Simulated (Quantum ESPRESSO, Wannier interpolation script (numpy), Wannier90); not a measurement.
# MnPd: anisotropy of the anomalous Hall effect, part 2 of 2

Aim: see how the Hall vector of MnPd follows the direction of the moments.

Quantum ESPRESSO and Wannier90; PBE, plane waves, spinors with spin–orbit coupling; Wannier interpolation.

So far. Step 6 (Berry-phase sums): On the meshes from coarse to fine the spin Hall component z:xy at 100 K reads 48, 47 and 48 (hbar/e) S/cm. The last step changes it by about 2 %, so at the Fermi energy the sum has settled for this model. Step 7 (SCF on spinors, Quantum ESPRESSO): The run ends ferromagnetic, in the typed pattern.

In doubt: a PseudoDojo file used here is known to give poor structures and forces, which bears on pressures, cells, forces and phonons.

### Step 9. Berry-phase sums

Level of this step: Wannier interpolation of PBE plane-wave DFT on spinors with spin-orbit coupling, PseudoDojo norm-conserving fully relativistic potentials; rigid bands, intrinsic parts; majority spin along the axis (Wannier interpolation script (numpy)).

The same sums are made on Wannier90's model.

Input file berry.in:

```
seed = w
model = wannier90
reduce_mesh = true
fermi_energy = 17.50564
temperature = 100
threads = 4
electrons = 17
moments = 3.942 0.000 -0.000  0.348 0.000 0.000
meshes = 25 25 20  60 60 48  85 85 68
outer_window = 9.31 61.83
frozen_window = 9.31 20.51
l_leaves_out = 2 5  # p shells of the metals
broadening = 0.1
plane = -0.5 -0.0 -0.5  1 0 0  0 0 1
plane_points = 61
node_window = 0.2
node_mesh = 14
```

Run with:

```bash
> python berry.py berry.in
```

Output:

```text
Wannier interpolation of Berry-phase quantities

 bands 74, functions 36, k-points 100 (5 5 4), neighbours 6
 states in the outer window: 69 to 73; frozen: 20 to 24
 subspace: Omega_I = 23.9156 A^2 [...]; least singular value of the projections 2.02e-01; [...]; share on the trial orbitals 0.9923
 total spread 29.8014 A^2
   n      centre (A)                     spread (A^2)
   1   -0.6336    0.0105    0.0047     0.8789
   2    0.0198    0.6352    0.0021     0.8798
   3   -0.0041    0.0026   -0.6457     0.9044
   4    0.0014    0.0014   -0.6426     0.9027
   5    0.6380   -0.0008   -0.0024     0.8821
   6   -0.6383    0.0137   -0.0003     0.8822
[...]
sums are averaged over 8 operations of the point group (4 with time reversal)
 Fermi level of the model for 17 electrons at 100 K: 17.4970 eV (-9 meV from the typed one)
 model ready after 14 s

 anomalous Hall conductivity at the Fermi level (S/cm)
   mesh            T = 0: yz          zx          xy    |  T: yz          zx          xy       seconds   points summed
   25   25   20       -186.8         0.0         0.0  |      -191.1         0.0         0.0       8.3     12500
   60   60   48       -209.6         0.0         0.0  |      -210.9         0.0         0.0      21.9     34300
   85   85   68       -258.1         0.0         0.0  |      -246.7         0.0         0.0      46.0     72900
 mesh 25 25 20: spin Hall z:xy x:yz y:zx      22.7      16.5      47.9; orbital     818.5     721.3    1490.4; Nernst  -0.125   0.000   0.000
 mesh 60 60 48: spin Hall z:xy x:yz y:zx      45.3     -30.7      19.5; orbital     788.3     765.0    1267.7; Nernst  -0.520   0.000   0.000
 mesh 85 85 68: spin Hall z:xy x:yz y:zx      43.9     -16.7     -43.8; orbital     803.3     746.3    1234.2; Nernst  -0.391   0.000   0.000
 largest part removed by the averaging on the shifted mesh 25 25 20 (noise of model and mesh): ahc 25, shc 70, ohc 39

 at the Fermi level, T = 100 K: states below 17.001, density of states 0.862 /eV a cell
 anomalous Nernst conductivity yz zx xy (A/(m K)):    -0.391     0.000     0.000
 plasma energies xx yy zz (eV):    5.617    5.655    7.434
 spin moment of the model (muB):    4.395    0.000    0.000
 orbital moment about the atoms (muB):   0.0457   0.0000   0.0000
 spin Hall conductivity ((hbar/e) S/cm); rows current, columns field
   x         0.0        0.0        0.0
             0.0        0.0      -16.7
             0.0       21.4        0.0
   y         0.0        0.0     -402.6
             0.0        0.0        0.0
           -43.8        0.0        0.0
   z         0.0       43.9        0.0
          -119.9        0.0        0.0
             0.0        0.0        0.0
 orbital (atom-centred) Hall conductivity ((hbar/e) S/cm); rows current, columns field
   x         0.0        0.0        0.0
             0.0        0.0      746.3
             0.0    -1264.0        0.0
   y         0.0        0.0     -741.7
             0.0        0.0        0.0
          1234.2        0.0        0.0
   z         0.0      803.3        0.0
          -743.1        0.0        0.0
             0.0        0.0        0.0
[...]
curvature map on 61 x 61 points: largest |Omega| x y z (A^2)       79.0     1334.5      108.6

 touching points of neighbouring bands within 0.2 eV: 14 found (6 s; the search isn't exhaustive)
    k (fractional)              lower band  E-EF (eV)  Chern number
   0.4431  -0.3517   0.0025       16      -0.038       +1
   0.0202  -0.4992   0.4301       18       0.133 line or unresolved
   0.0208   0.4997  -0.4413       18       0.143       -1
  -0.0410  -0.4993  -0.3558       17       0.186       -1
  -0.4994   0.4918  -0.3205       16      -0.138 line or unresolved
   0.3228   0.2268   0.3390       17       0.094 line or unresolved
  -0.4985  -0.0431   0.4926       16      -0.088 line or unresolved
   0.4986  -0.0431  -0.4976       16      -0.089 line or unresolved
   0.4506   0.3604  -0.0006       16       0.125       +1
   0.3214  -0.1877   0.3599       17      -0.082 line or unresolved
   0.3217  -0.2000  -0.3538       17      -0.027 line or unresolved
  -0.4982  -0.0401  -0.4074       17       0.065       +1
  -0.0400  -0.4754  -0.4739       16      -0.128 line or unresolved
   0.4989  -0.0387   0.4003       17       0.076       -1

 done after 102 s
```

Elapsed: 1.7 min, on 4 threads of Arm Neoverse V2, shared host; peak memory 0.46 GiB.

The model follows the run's bands within 1.5 eV of the Fermi energy to 18 meV r.m.s. and 98 meV at worst, inside the 50 and 400 meV that were set as limits.

On the meshes from coarse to fine the Hall conductivity along the spin axis at 100 K reads -191, -211 and -247 S/cm. The last step changes it by about 14 %, so the sum is not converged.

On the meshes from coarse to fine the spin Hall component x:yz at 100 K reads 16, -31 and -17 (hbar/e) S/cm. The value is small, and the last step changes it by about 14.

T = 100 K, mesh [85, 85, 68]. Table of anomalous Hall conductivity, yz by shift of the Fermi energy, zero at the neutral filling:

shift of the Fermi energy (eV), anomalous Hall conductivity, yz (S/cm) and a bar from the least value:
```
    -1.50       -804 ##################
    -1.40      -1780 ####
    -1.30      -2018 
    -1.20      -1136 #############
    -1.10       -904 #################
    -1.00       -837 ##################
    -0.90       -580 ######################
    -0.80       -440 ########################
    -0.65       -311 ##########################
    -0.55       -148 ############################
    -0.45       -103 #############################
    -0.35       -164 ############################
    -0.25       -401 #########################
    -0.15       -357 #########################
    -0.05       -303 ##########################
     0.00       -247 ###########################
     0.05       -164 ############################
     0.15        -42 ##############################
     0.25        -64 ##############################
     0.35        -96 #############################
     0.45       -136 #############################
     0.55        -89 #############################
     0.65       -201 ############################
     0.80       -213 ###########################
     0.90       -190 ############################
     1.00       -258 ###########################
     1.10       -498 #######################
     1.20       -329 ##########################
     1.30       -460 ########################
     1.40       -245 ###########################
     1.50       -344 #########################
```

T = 100 K, mesh [85, 85, 68]. Table of spin Hall conductivity, x:yz by shift of the Fermi energy, zero at the neutral filling:

```csv
shift of the Fermi energy (eV),"spin Hall conductivity, x:yz ((hbar/e) S/cm)"
-1.50,463
-1.35,932
-1.20,687
-1.05,640
-0.95,647
-0.80,378
-0.65,234
-0.50,142
-0.35,58
-0.20,-77.8
-0.05,-17.6
0.00,-16.7
0.05,-6.1
0.20,2.1
0.35,6.8
0.50,-7.3
0.65,26.6
0.80,-23.9
0.95,36
1.05,60.6
1.20,-12.1
1.35,2.6
1.50,-27.4
```

### Step 10. The runs together

| run | Hall conductivity along the spin axis (S/cm) | miss along the path near the Fermi energy, r.m.s. (eV) | Hall vector (S/cm) |
| --- | --- | --- | --- |
| spin along (0.00, 0.00, 1.00) | -266 | 0.0176 | (0, 0, -266) |
| spin along (1.00, 0.00, 0.00) | -247 | 0.0177 | (-247, 0, 0) |

### Step 11. Outcome

```json
{"Hall conductivity along the spin axis, spin along (0.00, 0.00, 1.00)": "-266 S/cm, in doubt", "Hall conductivity along the spin axis, spin along (1.00, 0.00, 0.00)": "-247 S/cm, in doubt"}
```

**Reading.** The part along the spin axis is -266 and -247 S/cm for the axes in turn; the spread, 19, is no larger than the last mesh step of the sums (53), so no anisotropy is resolved. In doubt for spin along (0.00, 0.00, 1.00): the Hall value (not converged in the mesh) and the spin Hall value (on the coarsest mesh the averaging over the point group removed a part that isn't small against it). In doubt for spin along (1.00, 0.00, 0.00): the Hall value (not converged in the mesh) and the spin Hall value (its sign changes between the meshes; on the coarsest mesh the averaging over the point group removed a part that isn't small against it). The free energy is lowest for spin along (0.00, 0.00, 1.00), by 0.068 meV a cell; on these meshes that difference is a rough guide at best. Only the intrinsic part is computed; wherever there are carriers, scattering adds side-jump and skew parts of either sign. The typed magnetic state was kept; it was not shown to be the lowest, and a real sample may order otherwise.

[Logs and program files are shortened in this print: banners, set-up blocks, solver, clock and traceback lines can be left out without a mark of their own.]

[Logs are printed without paths, hosts, clocks, repeated set-up lines and the standing remarks that a program may print on its own settings, such as how far it seeks lower states.]

[Hosts, paths, dates, database ids (printed as entryN), source tags and the programs' standing remarks are cut or masked in the printed files.]

[Where a cell is said to come from a database of computed structures, the database is the Materials Project.]

[Lattice constants of own cells that a recipe calls measured were typed without a cited source.]

[This study's Quantum ESPRESSO runs used version 7.5.]
